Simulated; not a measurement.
# The (110) face of CsCl-type AlNi (12-atom slab): surface electronic structure

How far below the vacuum do the levels of the (110) face of CsCl-type AlNi (12-atom slab) lie, and where along the normal do they sit?

From the literature, measured:
- Work function, clean surface: 4.81 eV (photoemission low-energy cutoff; clean sputtered and annealed single crystal). “The Static and Dynamic Lattice Changes Induced by Hydrogen Adsorption on NiAl(110)”, 2002, arxiv:cond-mat/0205623.
- Band energy, Sigma4 surface state at Gamma-bar against Fermi level, clean surface: -1.1 eV (ARUPS, normal emission, 17 eV photons; clean single crystal). “The Static and Dynamic Lattice Changes Induced by Hydrogen Adsorption on NiAl(110)”, 2002, arxiv:cond-mat/0205623.

Main program and level: unnamed code; DFT, PBEsol, plane-wave PAW, scalar-relativistic; PAW set soft_1.

## Step 1: Starting point

The cell holds 12 atoms: 6 Al and 6 Ni. Its edges and angles: a = 2.881 Å, b = 4.074 Å, c = 26.186 Å, α = 90.0°, β = 90.0°, γ = 90.0°. It derives from AlNi. How the cell was made: stoichiometric; both faces alike; atoms in the cell: 12. Regions: L1, 2 atoms (1 Ni and 1 Al); L2, 2 atoms (1 Ni and 1 Al); L3, 2 atoms (1 Al and 1 Ni); mid, 2 atoms (1 Al and 1 Ni); rest, 4 atoms (2 Al and 2 Ni). Vacuum lies along c.

## Step 2: Relaxing the atoms

Levels and vacuum steps follow bond lengths, so the atoms are relaxed first. 4 atoms are held to stand for the bulk.

File input.yaml:

```yaml
crystal:
  lattice:
    - [2.881, 0.0, 0.0]
    - [0.0, 4.0743492732, 0.0]
    - [0.0, 0.0, 26.185873183]
  atoms:
    - { symbol: Al, position: [1.0, 0.0, 0.694491761] }
    - { symbol: Ni, position: [0.5, 0.5, 0.694491761], spin: 1.0 }
    - { symbol: Al, position: [1.0, 0.5, 0.616695057] }
    - { symbol: Ni, position: [0.5, 0.0, 0.616695057], spin: 1.0 }
    - { symbol: Al, position: [1.0, 0.0, 0.538898352] }
    - { symbol: Ni, position: [0.5, 0.5, 0.538898352], spin: 1.0 }
    - { symbol: Al, position: [1.0, 0.5, 0.461101648] }
    - { symbol: Ni, position: [0.5, 0.0, 0.461101648], spin: 1.0 }
    - { symbol: Al, position: [1.0, 0.0, 0.383304943] }
    - { symbol: Ni, position: [0.5, 0.5, 0.383304943], spin: 1.0 }
    - { symbol: Al, position: [1.0, 0.5, 0.305508239] }
    - { symbol: Ni, position: [0.5, 0.0, 0.305508239], spin: 1.0 }
magnetization:
  spin_polarized: true
kpoints:
  mp_grid: { grid: [10, 8, 1] }
scf:
  occupations: { method: fermi_dirac, width: 0.05 }
  n_extra_bands: 11
hamiltonian:
  xc: pbesol
  pseudopotentials: { kind: paw, paw: { folder: soft_1 }, xc_functional: pbe }
output:
  forces: true
  write_potential: true
  volumetric_format: []
relax:
  f_tol: 0.03
  max_steps: 45
  constraints: [{ sites: [4, 5, 6, 7] }]
```

Run with:

```
$ dft run input.yaml --threads 4 --pin off --max-ram 11264MiB --backend cpu --events-out ev --progress --plain --runs-dir out
```

Numbers of over 12 decimals in the logs are rounded to 6 here.

What it wrote:

```text
Warning: the band count 74 (scf.n_extra_bands) hosts the net moment |M| = 6.0000 μB (N_el = 126) but caps the reachable moment at 2·n_bands − N_el = 22.0000 μB, below the 80 bands that the automatic rule leaves for it — a moment growing past the seed, or the majority channel's smearing tail, pins there with fewer empty majority states than that count leaves; raise or omit scf.n_extra_bands unless the cap is intended
scf.n_extra_bands = 11 over 63 filled bands (N_el = 126.0): the run solves 74 bands
Engine: dft, x86_64-unknown-linux-gnu
Pseudopotentials: kind: paw
Pseudopotential: Al, paw, valence charge 3, recommended cutoff 420 eV (normal), soft_1/Al.paw
Pseudopotential: Ni, paw, valence charge 18, recommended cutoff 420 eV (normal), soft_1/Ni.paw
Functional definition: PBEsol
  exchange = pbesol_x
  correlation = pbesol_c
Crystal: 12 atoms, lattice volume = 307.375 Å³
Basis set: ecut = 420 eV, 6003 PW (Γ), exchange–correlation on 40×60×360 points (8 copies of the dense FFT grid, shifted against one another)
Bands: 74, of which v1, the nominal top of the filled ones, is band 63 counted from 1 (62 counted from 0)
Symmetry: 8 space group operations
Space group: Pmma (ITA 51), of the structure as read, at distance tolerance 6.7e-5 Å
Magnetic group: BNS 51.289 (UNI 387), of the structure as read, at distance tolerance 6.7e-5 Å
k-points: 30 of 80
Non-local potential: Al, projectors of the file, l = 0: 2, l = 1: 2, l = 2: 1
Non-local potential: Ni, projectors of the file, l = 0: 3, l = 1: 2, l = 2: 3, l = 3: 1
PAW form: soft (Blöchl's): semilocal exchange-correlation on the pseudo side does not see the compensation charge
PAW frozen core: Al, regenerated for the run's functional, and the local potential with it (the file was generated under x = pbe(κ = 0.804, μ = 0.219515), c = pbe(β = 0.066725))
PAW frozen core: Ni, regenerated for the run's functional, and the local potential with it (the file was generated under x = pbe(κ = 0.804, μ = 0.219515), c = pbe(β = 0.066725))
PAW one-centre angular grid: Al, 110 points (default); XC on 64 Gauss nodes
PAW one-centre angular grid: Ni, 590 points (default); XC on 64 Gauss nodes
Initial density: superposition of atomic densities (neutral atoms: chi_scale 0, normalization atom)
Starting moments: Σ|m| = 6 μB on 6 of 12 sites
Initial wavefunctions: pseudopotential atomic-orbital guess
Functional: x = pbesol(κ = 0.804, μ = 0.123457), c = pbesol(β = 0.046)
SCF iter   1: F=—  HF=-37973.424129 eV  |F-HF|=—  |Δ(HF+E_count)|=         —  Δρ=2.73e-2 (↑2.73e-2 ↓1.99e-2)  dr2=1.05e1  dr2_m=9.53e-1  M=3.690 μB ∫|m|=4.305 μB  β_m=0.30  ethr=3.10e-3  ⟨swp⟩=11.2  Hψ=24048  notcnv=0  defer=2
Mixer restart at iter 1: flushing history
preconditioner: auto → LDOS  [metal: Δε(μ)=0.004 eV  Ē_g=5.597 eV  σ=0.050 eV  W_gap=0.02  n_scr=62 (ndim 8)  ℏωp=18.7 eV  f_vac=0.467  D(μ)=10.24/eV (n_scr^D=68)]
spin=Collinear: LDOS preconditioning applied to the charge; magnetization (m = ρ↑ − ρ↓) channel mixes plain (no charge-response kernel on spin).
SCF iter   2: F=—  HF=-37976.099571 eV  |F-HF|=—  |Δ(HF+E_count)|=    2.68e0  Δρ=2.27e-2 (↑2.27e-2 ↓1.85e-2)  dr2=3.49e0  dr2_m=1.00e0  M=3.106 μB ∫|m|=3.792 μB  β_m=0.63  ethr=3.10e-3  ⟨swp⟩=2.2  Hψ=5960  notcnv=0  defer=151
SCF iter   3: F=—  HF=-37981.830426 eV  |F-HF|=—  |Δ(HF+E_count)|=    5.73e0  Δρ=2.17e-2 (↑2.17e-2 ↓1.14e-2)  dr2=3.20e-1  dr2_m=7.20e-1  M=1.624 μB ∫|m|=2.223 μB  β_m=0.82  ethr=2.77e-3  ⟨swp⟩=4.6  Hψ=8029  notcnv=0  defer=151
SCF iter   4: F=—  HF=-37982.271095 eV  |F-HF|=—  |Δ(HF+E_count)|=   4.41e-1  Δρ=2.03e-2 (↑6.35e-3 ↓2.03e-2)  dr2=5.64e-1  dr2_m=4.10e-1  M=0.983 μB ∫|m|=1.381 μB  β_m=0.67  ethr=2.54e-4  ⟨swp⟩=3.9  Hψ=11227  notcnv=0  defer=170
SCF iter   5: F=—  HF=-37982.485106 eV  |F-HF|=—  |Δ(HF+E_count)|=   2.14e-1  Δρ=9.49e-3 (↑9.49e-3 ↓3.51e-3)  dr2=3.50e-1  dr2_m=3.82e-2  M=0.329 μB ∫|m|=0.445 μB  β_m=0.70  ethr=2.54e-4  ⟨swp⟩=3.1  Hψ=9401  notcnv=0  defer=170
SCF iter   6: F=—  HF=-37982.389975 eV  |F-HF|=—  |Δ(HF+E_count)|=   9.51e-2  Δρ=3.90e-3 (↑1.98e-3 ↓3.90e-3)  dr2=3.74e-2  dr2_m=1.20e-2  M=-0.077 μB ∫|m|=0.188 μB  β_m=0.69  ethr=2.54e-4  ⟨swp⟩=2.7  Hψ=7672  notcnv=0  defer=165
SCF iter   7: F=—  HF=-37982.414986 eV  |F-HF|=—  |Δ(HF+E_count)|=         —  Δρ=2.55e-3 (↑2.25e-3 ↓2.55e-3)  dr2=2.59e-3  dr2_m=1.55e-2  M=0.003 μB ∫|m|=0.061 μB  β_m=0.69  ethr=2.96e-5  ⟨swp⟩=2.2  Hψ=7433  notcnv=0  defer=165
SCF iter   8: F=—  HF=-37982.426017 eV  |F-HF|=—  |Δ(HF+E_count)|=   1.10e-2  Δρ=1.60e-3 (↑1.07e-3 ↓1.60e-3)  dr2=1.80e-3  dr2_m=4.62e-3  M=0.020 μB ∫|m|=0.039 μB  β_m=0.63  ethr=2.06e-6  ⟨swp⟩=2.9  Hψ=8379  notcnv=0  defer=165
SCF iter   9: F=—  HF=-37982.427359 eV  |F-HF|=—  |Δ(HF+E_count)|=   1.34e-3  Δρ=1.12e-3 (↑1.12e-3 ↓6.90e-4)  dr2=3.14e-3  dr2_m=1.65e-3  M=-0.002 μB ∫|m|=0.023 μB  β_m=0.67  ethr=1.43e-6  ⟨swp⟩=2.6  Hψ=8695  notcnv=0  defer=165
SCF iter  10: F=—  HF=-37982.426804 eV  |F-HF|=—  |Δ(HF+E_count)|=   5.55e-4  Δρ=9.98e-4 (↑7.50e-4 ↓9.98e-4)  dr2=2.44e-4  dr2_m=2.10e-3  M=-0.011 μB ∫|m|=0.028 μB  β_m=0.60  ethr=1.43e-6  ⟨swp⟩=2.3  Hψ=7100  notcnv=0  defer=165
SCF iter  11: F=—  HF=-37982.426799 eV  |F-HF|=—  |Δ(HF+E_count)|=   4.91e-6  Δρ=1.31e-4 (↑9.70e-5 ↓1.31e-4)  dr2=2.63e-5  dr2_m=2.76e-5  M=-0.001 μB ∫|m|=0.005 μB  β_m=0.57  ethr=1.94e-7  ⟨swp⟩=2.9  Hψ=8476  notcnv=0  defer=165
SCF iter  12: F=—  HF=-37982.426799 eV  |F-HF|=—  |Δ(HF+E_count)|=   5.54e-8  Δρ=2.86e-5 (↑2.86e-5 ↓1.65e-5)  dr2=1.88e-6  dr2_m=7.71e-7  M=0.000 μB ∫|m|=0.001 μB  β_m=0.67  ethr=2.09e-8  ⟨swp⟩=2.1  Hψ=6944  notcnv=0  defer=165
SCF iter  13: F=—  HF=-37982.426808 eV  |F-HF|=—  |Δ(HF+E_count)|=   9.68e-6  Δρ=3.73e-5 (↑3.73e-5 ↓1.16e-5)  dr2=1.85e-6  dr2_m=1.49e-6  M=-0.000 μB ∫|m|=0.001 μB  β_m=0.67  ethr=1.49e-9  ⟨swp⟩=2.5  Hψ=8094  notcnv=0  defer=165
SCF iter  14: F=—  HF=-37982.426809 eV  |F-HF|=—  |Δ(HF+E_count)|=   9.94e-7  Δρ=1.12e-5 (↑9.73e-6 ↓1.12e-5)  dr2=7.22e-7  dr2_m=3.67e-8  M=0.000 μB ∫|m|=0.000 μB  β_m=0.56  ethr=1.47e-9  ⟨swp⟩=2.2  Hψ=7827  notcnv=0  defer=165
SCF iter  15: F=-37982.426809 eV  HF=-37982.426809 eV  |F-HF|=1.05e-7  |Δ(HF+E_count)|=   2.33e-8  Δρ=3.35e-6 (↑3.35e-6 ↓2.14e-6)  dr2=1.41e-7  dr2_m=2.05e-9  M=0.000 μB ∫|m|=0.000 μB  ethr=5.73e-10  ⟨swp⟩=8.7  Hψ=36081  notcnv=0
[...]
preconditioner: auto → LDOS  [metal: Δε(μ)=0.010 eV  Ē_g=5.763 eV  σ=0.050 eV  W_gap=0.05  n_scr=28 (ndim 8)  ℏωp=18.7 eV  f_vac=0.478  D(μ)=5.61/eV (n_scr^D=32)]
spin=Collinear: LDOS preconditioning applied to the charge; magnetization (m = ρ↑ − ρ↓) channel mixes plain (no charge-response kernel on spin).
SCF iter   2: F=—  HF=-37982.575621 eV  |F-HF|=—  |Δ(HF+E_count)|=   2.19e-3  Δρ=9.15e-4 (↑9.15e-4 ↓7.31e-4)  dr2=1.65e-3  dr2_m=1.69e-3  M=0.001 μB ∫|m|=0.004 μB  β_m=0.55  ethr=6.57e-6  ⟨swp⟩=2.5  Hψ=8810  notcnv=0  defer=186
SCF iter   3: F=—  HF=-37982.575997 eV  |F-HF|=—  |Δ(HF+E_count)|=   3.76e-4  Δρ=4.16e-4 (↑3.93e-4 ↓4.16e-4)  dr2=3.10e-4  dr2_m=3.53e-4  M=0.000 μB ∫|m|=0.002 μB  β_m=0.59  ethr=1.31e-6  ⟨swp⟩=2.2  Hψ=7466  notcnv=0  defer=186
SCF iter   4: F=—  HF=-37982.576048 eV  |F-HF|=—  |Δ(HF+E_count)|=   5.10e-5  Δρ=9.33e-5 (↑9.33e-5 ↓9.24e-5)  dr2=4.97e-5  dr2_m=3.75e-6  M=0.000 μB ∫|m|=0.001 μB  β_m=0.54  ethr=2.46e-7  ⟨swp⟩=2.5  Hψ=8413  notcnv=0  defer=186
SCF iter   5: F=—  HF=-37982.576045 eV  |F-HF|=—  |Δ(HF+E_count)|=   3.42e-6  Δρ=1.52e-5 (↑1.52e-5 ↓1.48e-5)  dr2=1.87e-6  dr2_m=2.84e-7  M=0.000 μB ∫|m|=0.001 μB  β_m=0.58  ethr=3.94e-8  ⟨swp⟩=2.6  Hψ=7486  notcnv=0  defer=186
SCF iter   6: F=—  HF=-37982.576048 eV  |F-HF|=—  |Δ(HF+E_count)|=   3.75e-6  Δρ=9.43e-6 (↑7.72e-6 ↓9.43e-6)  dr2=4.26e-7  dr2_m=5.25e-8  M=0.000 μB ∫|m|=0.000 μB  β_m=0.55  ethr=1.48e-9  ⟨swp⟩=2.5  Hψ=8288  notcnv=0  defer=186
SCF iter   7: F=—  HF=-37982.576049 eV  |F-HF|=—  |Δ(HF+E_count)|=   4.43e-7  Δρ=3.00e-6 (↑3.00e-6 ↓2.51e-6)  dr2=2.67e-8  dr2_m=1.56e-8  M=0.000 μB ∫|m|=0.000 μB  β_m=0.66  ethr=3.38e-10  ⟨swp⟩=2.8  Hψ=8516  notcnv=0  defer=186
iter 8 did not close the SCF: its close was put off for a magnetic moment that had not settled (scf_convergence_deferred on its scf_iter line)
SCF iter   8: F=-37982.576049 eV  HF=-37982.576049 eV  |F-HF|=4.07e-8  |Δ(HF+E_count)|=   2.35e-7  Δρ=2.07e-6 (↑2.01e-6 ↓2.07e-6)  dr2=6.56e-8  dr2_m=1.60e-9  M=0.000 μB ∫|m|=0.000 μB  β_m=0.60  ethr=2.12e-11  ⟨swp⟩=7.3  Hψ=34051  notcnv=0
iter 9 did not close the SCF: its close was put off for a magnetic moment that had not settled (scf_convergence_deferred on its scf_iter line)
SCF iter   9: F=-37982.576049 eV  HF=-37982.576049 eV  |F-HF|=6.02e-9  |Δ(HF+E_count)|=   5.74e-9  Δρ=1.17e-6 (↑8.23e-7 ↓1.17e-6)  dr2=7.12e-9  dr2_m=2.66e-10  M=0.000 μB ∫|m|=0.000 μB  β_m=0.53  ethr=2.12e-11  ⟨swp⟩=7.1  Hψ=29593  notcnv=0
SCF iter  10: F=-37982.576049 eV  HF=-37982.576049 eV  |F-HF|=1.44e-8  |Δ(HF+E_count)|=   2.82e-9  Δρ=3.44e-7 (↑3.44e-7 ↓3.17e-7)  dr2=9.51e-10  dr2_m=5.25e-11  M=0.000 μB ∫|m|=0.000 μB  ethr=5.65e-12  ⟨swp⟩=6.9  Hψ=27606  notcnv=0
the starting moments were not kept: the SCF closed with an absolute magnetisation of 1.8e-5 μB, where they sum to 6 μB in size (6 sites). That is at most 0.1 of that sum. Measured as dr2_m measures the in/out step, that magnetisation stands 4.2e-11 eV from none, at or under the dr2_threshold of 1.0e-7 eV: it is no larger than a step whose dr2_m would equal this threshold.
SCF 4 converged in 10 iterations: F = -37982.576049 eV  dr2 = 9.51e-10
relax step   4: F+E_penalty+E_count = -37982.57604897 eV  Δ(F+E_penalty+E_count) = -1.793e-3 eV  max|allowed force component| = 2.933e-2 eV/Å  Δτ_max = 0.0185 Å  (10 SCF iters, accepted)
NSCF: frozen V_eff on 30 k-points
the band table was solved once a step of the walk had ended and its energy, with any forces and stress, was formed, with the checks that follow a solve (23085 applications of the Hamiltonian). They found nothing against the state; the energy, forces and stress were not computed again (output.eigenvalues in the input reference)
WARN: The output density's exchange-correlation potential varies sharply where the density is thin. Do not read a vacuum level from v_tot or v_xc, or from such a field of the output density. On a cell that repeats whose density bears no net charge and no dipole along the vacuum's axis use v_es (v_loc + v_h of the components); under efield.dipole_correction with no amplitude use v_es + v_field, which holds any externa [...]
SCF converged after 10 iterations
Magnetization: 0.0000 μB (63.0000 up, 63.0000 down)
Absolute magnetization: 0.0000 μB (∫|ρ↑−ρ↓|, with the PAW one-centre terms)
Spin contamination: 0.0000 ħ² per cell (⟨S²⟩ above its minimum at these occupations)
Per-site moments (μB) at R_I (Å): [(9.316109954780565e-8, 1.032190), (1.6667720173318829e-6, 0.985790), (-2.4442057533239192e-8, 0.985790), (-1.3820436459930478e-6, 1.016641), (2.678830902385213e-9, 1.016641), (1.0490934033826837e-6, 1.020624), (2.6788312044152328e-9, 1.016641), (1.0490934033084942e-6, 1.020624), (-2.4442057783600933e-8, 0.985790), (-1.3820436458509645e-6, 1.016641), (9.316109965914517e-8, 1.032190), (1.6667720169669379e-6, 0.985790)]
Free energy (F): -37982.576049 eV
Harris-Foulkes:  -37982.576049 eV  (|F-HF|=1.44e-8)
Internal energy: -37982.529752 eV  (E = F + TS)
E sigma→0 (E₀):  -37982.552901 eV
Entropy (-TS):   -0.046297 eV (-3.858 meV/atom)
Fermi energy:    3.825454 eV
--- Per-component energies (eV) ---
  E_band       = -3265.631387
  E_kinetic    = 2201.646986
  E_local      = -182335.788264  (includes V_loc(G=0)·N_el)
  E_nonlocal   = -631.308375
  E_hartree    = 91090.649996
  E_xc         = -902.881305
  E_vxc        = -1055.382176  (∫ρ·V_xc dr)
  E_paw        = -12485.413143  (= ΣΔE_a)
  E_vpaw       = -3626.102722  (= ΣTr[D̂ρ^β])
  E_aug_tail   = 0.005151  (compensation charges beyond the density's cutoff)
  E_ewald      = 65079.260631
  E_core_change = 1.298570  (= ΣΔE_core)
  E_smearing   = -0.046297  (= −TS)
  E_closure    = 0.000000  (closes the sum)
  Σ components = -37982.576049   (vs F -37982.576049, Δ=0.00e0)
--- Forces (eV/Å), atoms counted from 1 ---
  atom   1  Al     0.00000000     0.00000000    -0.01075414
  atom   2  Ni     0.00000000     0.00000000    -0.02751991
  atom   3  Al    -0.00000000     0.00000000     0.02933270
  atom   4  Ni     0.00000000     0.00000000     0.01945136
  atom   5  Al     0.00000000     0.00000000    -0.10925948
  atom   6  Ni    -0.00000000     0.00000000    -0.01739376
  atom   7  Al    -0.00000000     0.00000000     0.10925948
  atom   8  Ni    -0.00000000     0.00000000     0.01739376
  atom   9  Al     0.00000000     0.00000000    -0.02933270
  atom  10  Ni     0.00000000     0.00000000    -0.01945136
  atom  11  Al    -0.00000000     0.00000000     0.01075414
  atom  12  Ni     0.00000000     0.00000000     0.02751991
  max |Σ_I F_I| component: 2.08e-17 eV/Å
--- Band table (eV; the first three rows and the last of 60) ---
  k-point 0 ↑: bands = [... 59 lower, 2.5668, 2.5971, 2.6618, 3.3771, 4.3554, 5.5919, 5.7435, 6.1578, ... 7 higher]
  k-point 1 ↑: bands = [... 59 lower, 2.5786, 2.7389, 2.7862, 3.2423, 3.8297, 4.6944, 5.9778, 6.4308, ... 7 higher]
  k-point 2 ↑: bands = [... 59 lower, 2.6092, 2.8861, 2.9220, 3.4674, 3.4996, 3.8867, 4.7748, 6.3294, ... 7 higher]
  k-point 29 ↓: bands = [... 59 lower, 2.8913, 2.9215, 2.9215, 3.2291, 3.2291, 3.3667, 3.3667, 5.5871, ... 7 higher]
--- Relaxed structure (4 steps of the walk, 4 accepted, 0 SCFs on fresh bases) ---
  F+E_penalty+E_count = -37982.57604897 eV   max|allowed force component| = 2.933e-2 eV/Å
  atoms:
    - { symbol: Al, position: [1.000000, 0, 0.695815] }
    - { symbol: Ni, position: [0.500000, 0.5, 0.688541] }
    - { symbol: Al, position: [1.000000, 0.5, 0.615721] }
    - { symbol: Ni, position: [0.500000, 0, 0.615267] }
    - { symbol: Al, position: [1.000000, 0.0, 0.538898] }
    - { symbol: Ni, position: [0.500000, 0.5, 0.538898] }
    - { symbol: Al, position: [1.000000, 0.5, 0.461102] }
    - { symbol: Ni, position: [0.500000, 0.0, 0.461102] }
    - { symbol: Al, position: [1.000000, 0.0, 0.384279] }
    - { symbol: Ni, position: [0.500000, 0.5, 0.384733] }
    - { symbol: Al, position: [1.000000, 0.5, 0.304185] }
    - { symbol: Ni, position: [0.500000, 0.0, 0.311459] }
```

Wall time 72 s (4 threads of Intel Xeon 6975P-C (Granite Rapids), shared host); peak memory 1.5 GiB; 4.6 min of CPU time.

The steps of the relaxation:

```tsv
step	energy less that of the first step (eV)	largest force component (eV/Å)
1	0.0000	0.7943
2	-0.1016	0.4762
3	-0.1474	0.1138
4	-0.1492	0.0293
```

The run keeps the 8 symmetry operations that it works with, so distortions that break them were not tested.

The atoms that moved most (Å):

```tsv
atom	dx	dy	dz	length
Ni12	0.000	0.000	0.156	0.156
Ni2	0.000	0.000	-0.156	0.156
Ni4	0.000	0.000	-0.037	0.037
Ni10	0.000	0.000	0.037	0.037
Al1	0.000	0.000	0.035	0.035
Al11	0.000	0.000	-0.035	0.035
Al9	0.000	0.000	0.026	0.026
Al3	0.000	0.000	-0.026	0.026
```

This step gave:

```
free energy               : -37982.5760 eV
energy at zero smearing   : -37982.5529 eV
smearing term TS          : 0.04630 eV
Fermi energy              : 3.825 eV
symmetry operations       : 8
work function, upper face : 4.876 eV
work function, lower face : 4.876 eV
```

The relaxation ends 12 meV an atom lower, with a largest force component of 0.029 eV/Å on the free atoms. No moment survives the cycle: this start ends non-magnetic.

(Part 1 of 3 ends here.)

[Logs are printed without paths, hosts, clocks, repeated set-up lines and the standing remarks that a program may print on its own settings, such as how far it seeks lower states.]

[Hosts, paths, dates, database ids (printed as entryN), source tags and the programs' standing remarks are cut or masked in the printed files.]

[Maps of the electrostatic potential energy from the program leave out the sawtooth potential of an applied field or a dipole correction, so their vacuum need not be flat; work functions include it.]
